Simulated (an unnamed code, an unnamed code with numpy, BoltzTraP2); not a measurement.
# Band extrema and thermoelectric coefficients of SrO, part 2 of 3

Wanted: the gap, valleys, effective masses and constant-relaxation-time transport of SrO.

unnamed code; DFT LDA, scalar-relativistic, plane waves, PAW.

So far, gap on the ground-state mesh (eV): step 2 (a first look on a coarse mesh) 2.87; step 3 (relaxing cell and atoms, k-mesh 9×9×4, smearing width 0.02 eV) 2.97. The relaxed cell has a = 3.478, c = 6.086 Å (conventional setting).

## (5) Bands over the whole zone

A mesh of 24×24×10 points at fixed density shows where the extrema lie and feeds the interpolation.

The input, input.yaml:

```yaml
crystal:
  lattice:
    - [3.4776753869, 0.0, 0.0]
    - [-1.7388376934, 3.0117552312, 0.0]
    - [0.0, 0.0, 6.0860107536]
  atoms:
    - { symbol: Sr, position: [0.3333333333, 0.6666666667, 0.25] }
    - { symbol: Sr, position: [0.6666666667, 0.3333333333, 0.75] }
    - { symbol: O, position: [0.0, 0.0, 0.0] }
    - { symbol: O, position: [0.0, 0.0, 0.5] }
kpoints:
  mp_grid: { grid: [9, 9, 4] }
  band_path:
    path:
      - [[0.0, 0.0, 0.0], [0.5, 0.0, 0.0], [0.33333333, 0.33333333, 0.0], [0.0, 0.0, 0.0], [0.0, 0.0, 0.5], [0.5, 0.0, 0.5], [0.33333333, 0.33333333, 0.5], [0.0, 0.0, 0.5]]
      - [[0.5, 0.0, 0.5], [0.5, 0.0, 0.0]]
      - [[0.33333333, 0.33333333, 0.5], [0.33333333, 0.33333333, 0.0]]
    npoints: 8
hamiltonian:
  xc: lda
scf:
  occupations: { method: gaussian, width: 0.01 }
  n_extra_bands: 10
output:
  eigenvalues: true
  boltztrap: { nscf_kmesh: [24, 24, 10] }
checkpoint:
  read: start.run
  write: ck
  compress: false
  write_wavefunctions: false
  write_every: 100000
```

Command:

```bash
$ dft run input.yaml --threads 2 --pin off --max-ram 5120MiB --backend cpu --events-out ev --progress --plain --runs-dir out
```

Numbers of over 12 decimals in the logs are rounded to 6 here.

Log:

```text
[...]
Crystal: 4 atoms, lattice volume = 63.744 Å³
Basis set: ecut = 420 eV, 1275 PW (Γ)
Bands: 26, of which v1, the nominal top of the filled ones, is band 16 counted from 1 (15 counted from 0)
Symmetry: 24 space group operations
[...]
k-points: 36 of 324
[...]
SCF iter   7: F=-8005.354074 eV  HF=-8005.354074 eV  |F-HF|=1.82e-12  |Δ(HF+E_count)|=    0.00e0  Δρ=1.16e-7  dr2=7.30e-12  ethr=1.00e-12  ⟨swp⟩=1.0  Hψ=2016  notcnv=0
SCF 1 converged in 7 iterations: F = -8005.354074 eV  dr2 = 7.30e-12
[...]
NSCF: frozen V_eff on 75 k-points
[...]
SCF converged after 7 iterations
Free energy (F): -8005.354074 eV
[...]
Internal energy: -8005.354074 eV  (E = F + TS)
E sigma→0 (E₀):  -8005.354074 eV
Fermi energy:    10.328898 eV
[...]
--- Band table (eV; the first three rows and the last of 36) ---
  k-point 0: bands = [... 12 lower, 7.7114, 7.9541, 7.9541, 8.8439, 12.0826, 13.8613, 13.9395, 15.1220, ... 6 higher]
  k-point 1: bands = [... 12 lower, 7.7315, 7.9021, 7.9021, 8.2107, 12.6645, 13.8866, 14.2239, 15.4342, ... 6 higher]
  k-point 2: bands = [... 12 lower, 7.8001, 7.8001, 7.8001, 7.8001, 13.6443, 13.6443, 14.9640, 14.9640, ... 6 higher]
  k-point 35: bands = [... 12 lower, 7.6409, 7.6409, 8.2107, 8.2107, 13.9079, 13.9079, 15.7131, 15.7131, ... 6 higher]
```

Elapsed: 13 s, on 2 threads of Arm Neoverse V2, shared host; peak memory 0.48 GiB; 26 s of CPU time.

The electronic bands at the labelled points (eV, zero at the Fermi level of the run; v1 is the highest filled band, c1 the lowest empty one):

| point | v4 | v3 | v2 | v1 | c1 | c2 | c3 | c4 |
| --- | --- | --- | --- | --- | --- | --- | --- | --- |
| Γ | -2.62 | -2.38 | -2.38 | -1.49 | 1.75 | 3.53 | 3.61 | 4.79 |
| halfway | -2.75 | -2.67 | -2.30 | -1.71 | 1.96 | 3.73 | 4.89 | 5.75 |
| M | -3.05 | -2.84 | -2.02 | -1.74 | 1.45 | 4.34 | 4.62 | 6.99 |
| halfway | -3.00 | -2.88 | -2.32 | -1.94 | 2.05 | 4.03 | 5.22 | 7.07 |
| K | -3.03 | -2.95 | -2.95 | -2.15 | 3.19 | 3.19 | 6.30 | 6.60 |
| halfway | -2.95 | -2.60 | -2.27 | -1.80 | 2.05 | 3.94 | 4.83 | 5.91 |
| Γ | -2.62 | -2.38 | -2.38 | -1.49 | 1.75 | 3.53 | 3.61 | 4.79 |
| halfway | -2.60 | -2.43 | -2.43 | -2.12 | 2.34 | 3.56 | 3.90 | 5.11 |
| A | -2.53 | -2.53 | -2.53 | -2.53 | 3.31 | 3.31 | 4.63 | 4.63 |
| halfway | -2.69 | -2.69 | -2.52 | -2.52 | 2.98 | 2.98 | 4.78 | 4.78 |
| L | -2.86 | -2.86 | -2.56 | -2.56 | 2.81 | 2.81 | 5.44 | 5.44 |
| halfway | -2.77 | -2.77 | -2.28 | -2.28 | 3.12 | 3.12 | 5.52 | 5.52 |
| H | -2.69 | -2.69 | -2.12 | -2.12 | 3.58 | 3.58 | 5.38 | 5.38 |
| halfway | -2.78 | -2.78 | -2.40 | -2.40 | 2.99 | 2.99 | 4.79 | 4.79 |
| A | -2.53 | -2.53 | -2.53 | -2.53 | 3.31 | 3.31 | 4.63 | 4.63 |
| jump to L | -2.86 | -2.86 | -2.56 | -2.56 | 2.81 | 2.81 | 5.44 | 5.44 |
| halfway | -2.93 | -2.90 | -2.18 | -2.16 | 1.89 | 3.77 | 4.91 | 6.36 |
| M | -3.05 | -2.84 | -2.02 | -1.74 | 1.45 | 4.34 | 4.62 | 6.99 |
| jump to H | -2.69 | -2.69 | -2.12 | -2.12 | 3.58 | 3.58 | 5.38 | 5.38 |
| halfway | -2.96 | -2.37 | -2.37 | -2.33 | 3.36 | 3.36 | 5.96 | 5.96 |
| K | -3.03 | -2.95 | -2.95 | -2.15 | 3.19 | 3.19 | 6.30 | 6.60 |

On this path the gap is indirect, 2.94 eV, with the valence top at Γ and the conduction bottom at M. The least direct gap is 3.19 eV.

## (6) Effective masses

Central differences along 13 directions give the curvature at each extremum. Two step lengths are used, which the caption names.

input.yaml, the sections that differ from step 5:

```yaml
kpoints:
  mp_grid: { grid: [9, 9, 4] }
output:
  eigenvalues: true
  eigenstates:
    kpoints:
      - [0.0, -0.5, 0.0]
      - [0.004427914, -0.502213957, 0.0]
      - [0.0, -0.496165314, 0.0]
      - [0.0, -0.5, 0.00774895]
      - [0.003131008, -0.498853972, 0.0]
      - [0.003131008, -0.504277036, 0.0]
      - [0.003131008, -0.501565504, 0.005479335]
      - [0.003131008, -0.501565504, -0.005479335]
      [... 204 more points cut here ...]
# crystal, hamiltonian, scf, checkpoint: as in step 5
```

Log:

```text
[...]
Crystal: 4 atoms, lattice volume = 63.744 Å³
Basis set: ecut = 420 eV, 1275 PW (Γ)
Bands: 26, of which v1, the nominal top of the filled ones, is band 16 counted from 1 (15 counted from 0)
Symmetry: 24 space group operations
[...]
k-points: 36 of 324
[...]
SCF iter   7: F=-8005.354074 eV  HF=-8005.354074 eV  |F-HF|=1.82e-12  |Δ(HF+E_count)|=    0.00e0  Δρ=1.16e-7  dr2=7.30e-12  ethr=1.00e-12  ⟨swp⟩=1.0  Hψ=2016  notcnv=0
SCF 1 converged in 7 iterations: F = -8005.354074 eV  dr2 = 7.30e-12
[...]
SCF converged after 7 iterations
Free energy (F): -8005.354074 eV
[...]
Internal energy: -8005.354074 eV  (E = F + TS)
E sigma→0 (E₀):  -8005.354074 eV
Fermi energy:    10.328898 eV
[...]
--- Band table (eV; the first three rows and the last of 36) ---
  k-point 0: bands = [... 12 lower, 7.7114, 7.9541, 7.9541, 8.8439, 12.0826, 13.8613, 13.9395, 15.1220, ... 6 higher]
  k-point 1: bands = [... 12 lower, 7.7315, 7.9021, 7.9021, 8.2107, 12.6645, 13.8866, 14.2239, 15.4342, ... 6 higher]
  k-point 2: bands = [... 12 lower, 7.8001, 7.8001, 7.8001, 7.8001, 13.6443, 13.6443, 14.9640, 14.9640, ... 6 higher]
  k-point 35: bands = [... 12 lower, 7.6409, 7.6409, 8.2107, 8.2107, 13.9079, 13.9079, 15.7131, 15.7131, ... 6 higher]
```

Run time: 8.3 s. Hardware: 2 threads; peak memory 0.38 GiB.

This step gave:

```
gap                             : 2.938 eV
least direct gap at the extrema : 3.190 eV
```

Principal masses from central differences at 0.008 and 0.03 1/Å; none where several bands meet, where no mass tensor could be fitted or where the gap at the point is too small for a parabola. Band extrema:

| band | point | k1 | k2 | k3 | valleys in the zone | degeneracy | E - E_VBM (eV) | direct gap there (eV) | m1 (m_e) | m2 (m_e) | m3 (m_e) | DOS mass of one valley (m_e) | conductivity mass (m_e) | non-parabolicity (1/eV) |
| --- | --- | --- | --- | --- | --- | --- | --- | --- | --- | --- | --- | --- | --- | --- |
| conduction | M | 0 | -0.5 | 0 | 3 | 1 | 2.938 | 3.19 | 0.51 | 0.537 | 1.54 | 0.75 | 0.671 | - |
| conduction | Γ | 0 | 0 | 0 | 1 | 1 | 3.239 | 3.239 | 0.319 | 0.319 | 0.366 | 0.334 | 0.333 | - |
| valence | Γ | 0 | 0 | 0 | 1 | 1 | 0 | 3.239 | 0.328 | 1.99 | 1.99 | 1.09 | 0.74 | - |
| valence | M | 0 | -0.5 | 0 | 3 | 1 | -0.2522 | 3.19 | - | - | - | - | - | - |

Cartesian directions of the cell. Directional masses, by row:

| band | point | branch from the edge | offset from the edge (eV) | m along 100 (m_e) | m along 010 (m_e) | m along 001 (m_e) | m along 110 (m_e) | m along 101 (m_e) | m along 011 (m_e) | m along 111 (m_e) |
| --- | --- | --- | --- | --- | --- | --- | --- | --- | --- | --- |
| conduction | M | 1 | 0 | 0.537 | 1.53 | 0.51 | 0.796 | 0.523 | 0.767 | 0.671 |
| conduction | Γ | 1 | 0 | 0.319 | 0.319 | 0.366 | 0.319 | 0.341 | 0.341 | 0.333 |
| valence | Γ | 1 | 0 | 1.99 | 1.99 | 0.327 | 1.99 | 0.562 | 0.562 | 0.741 |
| valence | M | 1 | 0 | 1.42 | - | 0.517 | 2.78 | 0.757 | 1.05 | 1.13 |

Band alignment, in eV, zero at the valence-band maximum:

|  | energy (eV) |
| --- | --- |
| conduction M | 2.94 |
| conduction Γ | 3.24 |
| valence Γ | 0.00 |
| valence M | -0.25 |

The refined gap is 2.938 eV, 32 meV under the value on the ground-state mesh, which misses an extremum.

## (7) Boltzmann transport at constant relaxation time

The bands are interpolated by star functions and summed on a fine mesh. With rigid bands and one relaxation time τ, the Seebeck coefficient is free of τ and the conductivities scale with it.

This step: DFT LDA, scalar-relativistic, plane waves, PAW (unnamed code with numpy post-processing).

Numbers from this step:

- hole density-of-states mass at 300 K: 1.2 m_e, all valleys
- electron density-of-states mass at 300 K: 1.59 m_e, all valleys; rough where light
- gap used: 2.938 eV

Rigid bands, constant relaxation time; rows that the mesh does not resolve are left out; y agrees with x. Transport, by row, the first 40 of 48 rows:

| T (K) | doping (cm^-3, + holes) | mu - E_VBM (eV) | S x (uV/K) | S z (uV/K) | sigma/tau x (1/(Ω m s)) | sigma/tau z (1/(Ω m s)) | kappa_e/tau x (W/(m K s)) | kappa_e/tau z (W/(m K s)) | S² sigma/tau x (W/(m K² s)) | S² sigma/tau z (W/(m K² s)) | R_H, B along z (cm³/C) | Lorenz number (1e-8 V²/K²) | conductivity mass (m_e) | minority/majority carriers | mean S with tau ~ 1/DOS (uV/K) |
| --- | --- | --- | --- | --- | --- | --- | --- | --- | --- | --- | --- | --- | --- | --- | --- |
| 300 | -1.00e21 | 3.145 | -51.1 | -54.3 | 2.99e19 | 4.65e19 | 2.08e14 | 3.29e14 | 7.81e10 | 1.37e11 | -0.0043 | 2.34 | 0.796 | 4.80e-55 | -28.6 |
| 300 | -3.00e20 | 3.031 | -102.2 | -101.7 | 9.67e18 | 1.48e19 | 6.25e13 | 9.71e13 | 1.01e11 | 1.53e11 | -0.0151 | 2.17 | 0.743 | 1.30e-52 | -66.3 |
| 300 | -1.00e20 | 2.973 | -171.2 | -169.6 | 3.33e18 | 5.15e18 | 2.01e13 | 3.12e13 | 9.76e10 | 1.48e11 | -0.0461 | 2.02 | 0.716 | 3.80e-51 | -125.5 |
| 300 | -3.00e19 | 2.93 | -263.2 | -261.8 | 1.02e18 | 1.58e18 | 5.89e12 | 9.08e12 | 7.04e10 | 1.08e11 | -0.155 | 1.93 | 0.702 | 6.70e-50 | -212.6 |
| 300 | -1.00e19 | 2.898 | -354.2 | -352.9 | 3.41e17 | 5.30e17 | 1.94e12 | 2.99e12 | 4.27e10 | 6.60e10 | -0.466 | 1.89 | 0.698 | 6.90e-49 | -302 |
| 300 | -3.00e18 | 2.865 | -456.6 | -455.4 | 1.02e17 | 1.59e17 | 5.80e11 | 8.94e11 | 2.14e10 | 3.30e10 | -1.55 | 1.88 | 0.696 | 8.10e-48 | -403.8 |
| 300 | -1.00e18 | 2.837 | -550.9 | -549.7 | 3.42e16 | 5.31e16 | 1.93e11 | 2.97e11 | 1.04e10 | 1.61e10 | -4.66 | 1.88 | 0.696 | 7.40e-47 | -497.9 |
| 300 | -1.00e17 | 2.777 | -749.1 | -747.9 | 3.42e15 | 5.31e15 | 1.93e10 | 2.97e10 | 1.92e9 | 2.97e9 | -46.6 | 1.88 | 0.696 | 7.40e-45 | -696.1 |
| 300 | 1.00e17 | 0.15 | 707.4 | 720.6 | 1.08e15 | 7.76e15 | 5.53e9 | 4.74e10 | 5.39e8 | 4.03e9 | 64.3 | 1.97 | 0.853 | 7.40e-45 | 652 |
| 300 | 1.00e18 | 0.0903 | 509.3 | 522.5 | 1.08e16 | 7.75e16 | 5.53e10 | 4.74e11 | 2.79e9 | 2.12e10 | 6.43 | 1.97 | 0.854 | 7.40e-47 | 454 |
| 300 | 3.00e18 | 0.0614 | 415.2 | 428.6 | 3.22e16 | 2.32e17 | 1.66e11 | 1.42e12 | 5.55e9 | 4.26e10 | 2.14 | 1.97 | 0.856 | 8.00e-48 | 360.2 |
| 300 | 1.00e19 | 0.0285 | 313.4 | 327.2 | 1.06e17 | 7.69e17 | 5.53e11 | 4.77e12 | 1.04e10 | 8.24e10 | 0.643 | 1.99 | 0.861 | 6.80e-49 | 259.3 |
| 300 | 3.00e19 | -0.0046 | 224.2 | 239.1 | 3.10e17 | 2.27e18 | 1.66e12 | 1.45e13 | 1.56e10 | 1.30e11 | 0.215 | 2.05 | 0.877 | 6.30e-50 | 172.1 |
| 300 | 1.00e20 | -0.0505 | 137.2 | 155.3 | 9.41e17 | 7.24e18 | 5.43e12 | 4.93e13 | 1.77e10 | 1.75e11 | 0.0645 | 2.2 | 0.926 | 3.20e-51 | 89.4 |
| 300 | 3.00e20 | -0.1111 | 78.5 | 103 | 2.27e18 | 1.99e19 | 1.51e13 | 1.50e14 | 1.39e10 | 2.12e11 | 0.0211 | 2.45 | 1.04 | 1.00e-52 | 33.7 |
| 300 | 1.00e21 | -0.2013 | 63.8 | 82.2 | 4.80e18 | 5.72e19 | 4.09e13 | 4.56e14 | 1.95e10 | 3.87e11 | 0.00343 | 2.69 | 1.27 | 9.30e-55 | -6.2 |
| 600 | -1.00e21 | 3.133 | -98 | -103.1 | 2.91e19 | 4.60e19 | 3.75e14 | 6.11e14 | 2.79e11 | 4.90e11 | -0.00432 | 2.18 | 0.811 | 6.10e-28 | -58.8 |
| 600 | -3.00e20 | 3.006 | -172.7 | -175.4 | 9.31e18 | 1.44e19 | 1.11e14 | 1.79e14 | 2.78e11 | 4.43e11 | -0.0148 | 2.02 | 0.768 | 2.40e-26 | -124.6 |
| 600 | -1.00e20 | 2.928 | -256.5 | -258 | 3.17e18 | 4.91e18 | 3.63e13 | 5.85e13 | 2.09e11 | 3.27e11 | -0.0451 | 1.94 | 0.751 | 3.20e-25 | -203.5 |
| 600 | -3.00e19 | 2.858 | -355.9 | -357.1 | 9.61e17 | 1.49e18 | 1.08e13 | 1.74e13 | 1.22e11 | 1.90e11 | -0.151 | 1.91 | 0.744 | 4.10e-24 | -300.8 |
| 600 | -1.00e19 | 2.799 | -449.3 | -450.4 | 3.21e17 | 4.97e17 | 3.60e12 | 5.78e12 | 6.48e10 | 1.01e11 | -0.454 | 1.9 | 0.742 | 3.90e-23 | -393.5 |
| 600 | -3.00e18 | 2.736 | -552.6 | -553.6 | 9.64e16 | 1.49e17 | 1.08e12 | 1.73e12 | 2.95e10 | 4.57e10 | -1.51 | 1.89 | 0.741 | 4.40e-22 | -496.6 |
| 600 | -1.00e18 | 2.679 | -647.1 | -648.1 | 3.22e16 | 4.98e16 | 3.59e11 | 5.77e11 | 1.35e10 | 2.09e10 | -4.54 | 1.89 | 0.741 | 4.00e-21 | -591.1 |
| 600 | -1.00e17 | 2.56 | -845.5 | -846.5 | 3.22e15 | 4.98e15 | 3.59e10 | 5.77e10 | 2.30e9 | 3.57e9 | -45.4 | 1.89 | 0.741 | 4.00e-19 | -789.4 |
| 600 | 1.00e17 | 0.3689 | 825.9 | 860 | 7.51e14 | 6.54e15 | 9.20e9 | 9.86e10 | 5.12e8 | 4.84e9 | 65.3 | 2.42 | 1.05 | 4.00e-19 | 752.3 |
| 600 | 1.00e18 | 0.2498 | 627.6 | 661.7 | 7.50e15 | 6.54e16 | 9.20e10 | 9.86e11 | 2.95e9 | 2.87e10 | 6.53 | 2.42 | 1.05 | 4.00e-21 | 554 |
| 600 | 3.00e18 | 0.1928 | 533.2 | 567.4 | 2.25e16 | 1.96e17 | 2.76e11 | 2.96e12 | 6.39e9 | 6.31e10 | 2.18 | 2.43 | 1.05 | 4.40e-22 | 459.6 |
| 600 | 1.00e19 | 0.1298 | 430.4 | 464.7 | 7.44e16 | 6.52e17 | 9.18e11 | 9.84e12 | 1.38e10 | 1.41e11 | 0.651 | 2.43 | 1.06 | 3.90e-23 | 356.7 |
| 600 | 3.00e19 | 0.0709 | 338.5 | 373 | 2.19e17 | 1.94e18 | 2.74e12 | 2.94e13 | 2.51e10 | 2.70e11 | 0.216 | 2.44 | 1.07 | 4.20e-24 | 264.4 |
| 600 | 1.00e20 | 0.0018 | 244.1 | 279 | 6.90e17 | 6.32e18 | 8.97e12 | 9.63e13 | 4.11e10 | 4.92e11 | 0.0628 | 2.47 | 1.1 | 3.30e-25 | 168.3 |
| 600 | 3.00e20 | -0.071 | 173 | 206.9 | 1.80e18 | 1.80e19 | 2.53e13 | 2.73e14 | 5.40e10 | 7.69e11 | 0.0186 | 2.5 | 1.18 | 2.70e-26 | 91.7 |
| 600 | 1.00e21 | -0.1684 | 126.3 | 149.3 | 4.56e18 | 5.36e19 | 6.66e13 | 7.51e14 | 7.27e10 | 1.20e12 | 0.00219 | 2.35 | 1.35 | 1.20e-27 | 34.3 |
| 900 | -1.00e21 | 3.11 | -136.6 | -143.2 | 2.80e19 | 4.50e19 | 5.03e14 | 8.47e14 | 5.22e11 | 9.24e11 | -0.00434 | 2.04 | 0.837 | 1.20e-18 | -87.3 |
| 900 | -3.00e20 | 2.965 | -222 | -227.5 | 8.88e18 | 1.40e19 | 1.51e14 | 2.53e14 | 4.37e11 | 7.24e11 | -0.0147 | 1.94 | 0.799 | 2.70e-17 | -167.5 |
| 900 | -1.00e20 | 2.863 | -310.5 | -315.2 | 3.01e18 | 4.73e18 | 5.02e13 | 8.37e13 | 2.90e11 | 4.70e11 | -0.0445 | 1.9 | 0.786 | 3.00e-16 | -253.5 |
| 900 | -3.00e19 | 2.764 | -411.9 | -416.4 | 9.10e17 | 1.43e18 | 1.50e13 | 2.50e13 | 1.54e11 | 2.47e11 | -0.149 | 1.89 | 0.781 | 3.60e-15 | -353.9 |
| 900 | -1.00e19 | 2.677 | -505.9 | -510.3 | 3.04e17 | 4.76e17 | 5.01e12 | 8.34e12 | 7.77e10 | 1.24e11 | -0.447 | 1.88 | 0.78 | 3.30e-14 | -447.6 |
| 900 | -3.00e18 | 2.583 | -609.4 | -613.8 | 9.12e16 | 1.43e17 | 1.50e12 | 2.50e12 | 3.39e10 | 5.38e10 | -1.49 | 1.88 | 0.78 | 3.70e-13 | -551 |
| 900 | -1.00e18 | 2.498 | -704 | -708.4 | 3.04e16 | 4.76e16 | 5.00e11 | 8.34e11 | 1.51e10 | 2.39e10 | -4.47 | 1.88 | 0.779 | 3.30e-12 | -645.5 |
| 900 | -1.00e17 | 2.319 | -902.4 | -906.7 | 3.04e15 | 4.76e15 | 5.00e10 | 8.34e10 | 2.48e9 | 3.92e9 | -44.7 | 1.88 | 0.779 | 3.30e-10 | -843.9 |

Mean of the diagonal. Table of Seebeck coefficient by p-type doping:

| p-type doping (cm^-3) | 300 K (μV/K) | 600 K (μV/K) | 900 K (μV/K) |
| --- | --- | --- | --- |
| 1.0e17 | 712 | 837 | 931 |
| 1.0e18 | 514 | 639 | 732 |
| 3.0e18 | 420 | 545 | 638 |
| 1.0e19 | 318 | 442 | 535 |
| 3.0e19 | 229 | 350 | 441 |
| 1.0e20 | 143 | 256 | 342 |
| 3.0e20 | 86.6 | 184 | 260 |
| 1.0e21 | 70 | 134 | 184 |

The density of states has structure finer than the step of the table below, so its rows give means over 0.25 eV, whole bins alone (the curve runs from -1.5 to 4.42 eV). Peaks (eV: height): -1.380: 9.46, -1.060: 9.04, -0.760: 8.54.

Density of states against energy, zero at the valence-band maximum; means over each step:

energy (eV), density of states (states/eV/cell) and a bar:
```
    -1.25       7.88 ##############################
    -1.00       7.77 ##############################
    -0.75       7.01 ###########################
    -0.50       2.60 ##########
    -0.25       1.34 #####
     0.00       0.08 
     0.25       0.00 
     0.50       0.00 
     0.75       0.00 
     1.00       0.00 
     1.25       0.00 
     1.50       0.00 
     1.75       0.00 
     2.00       0.00 
     2.25       0.00 
     2.50       0.00 
     2.75       0.00 
     3.00       0.21 #
     3.25       0.69 ###
     3.50       1.37 #####
     3.75       1.65 ######
     4.00       1.53 ######
     4.25       1.56 ######
```

Settings: bands on 24×24×10 points, 2291 star functions (5 a point), sums on 132×132×63; no shift of the gap.

The thermal density-of-states mass of electrons, 1.6 mₑ, agrees with 1.6 mₑ from the curvature and the valley count.

(Part 2 of 3 ends here.)

[Launcher and loader lines and one remark on files are left out of these logs.]

[Logs are printed without paths, hosts, clocks, repeated set-up lines and the standing remarks that a program may print on its own settings, such as how far it seeks lower states.]

[Hosts, paths, dates, database ids (printed as entryN), source tags and the programs' standing remarks are cut or masked in the printed files.]
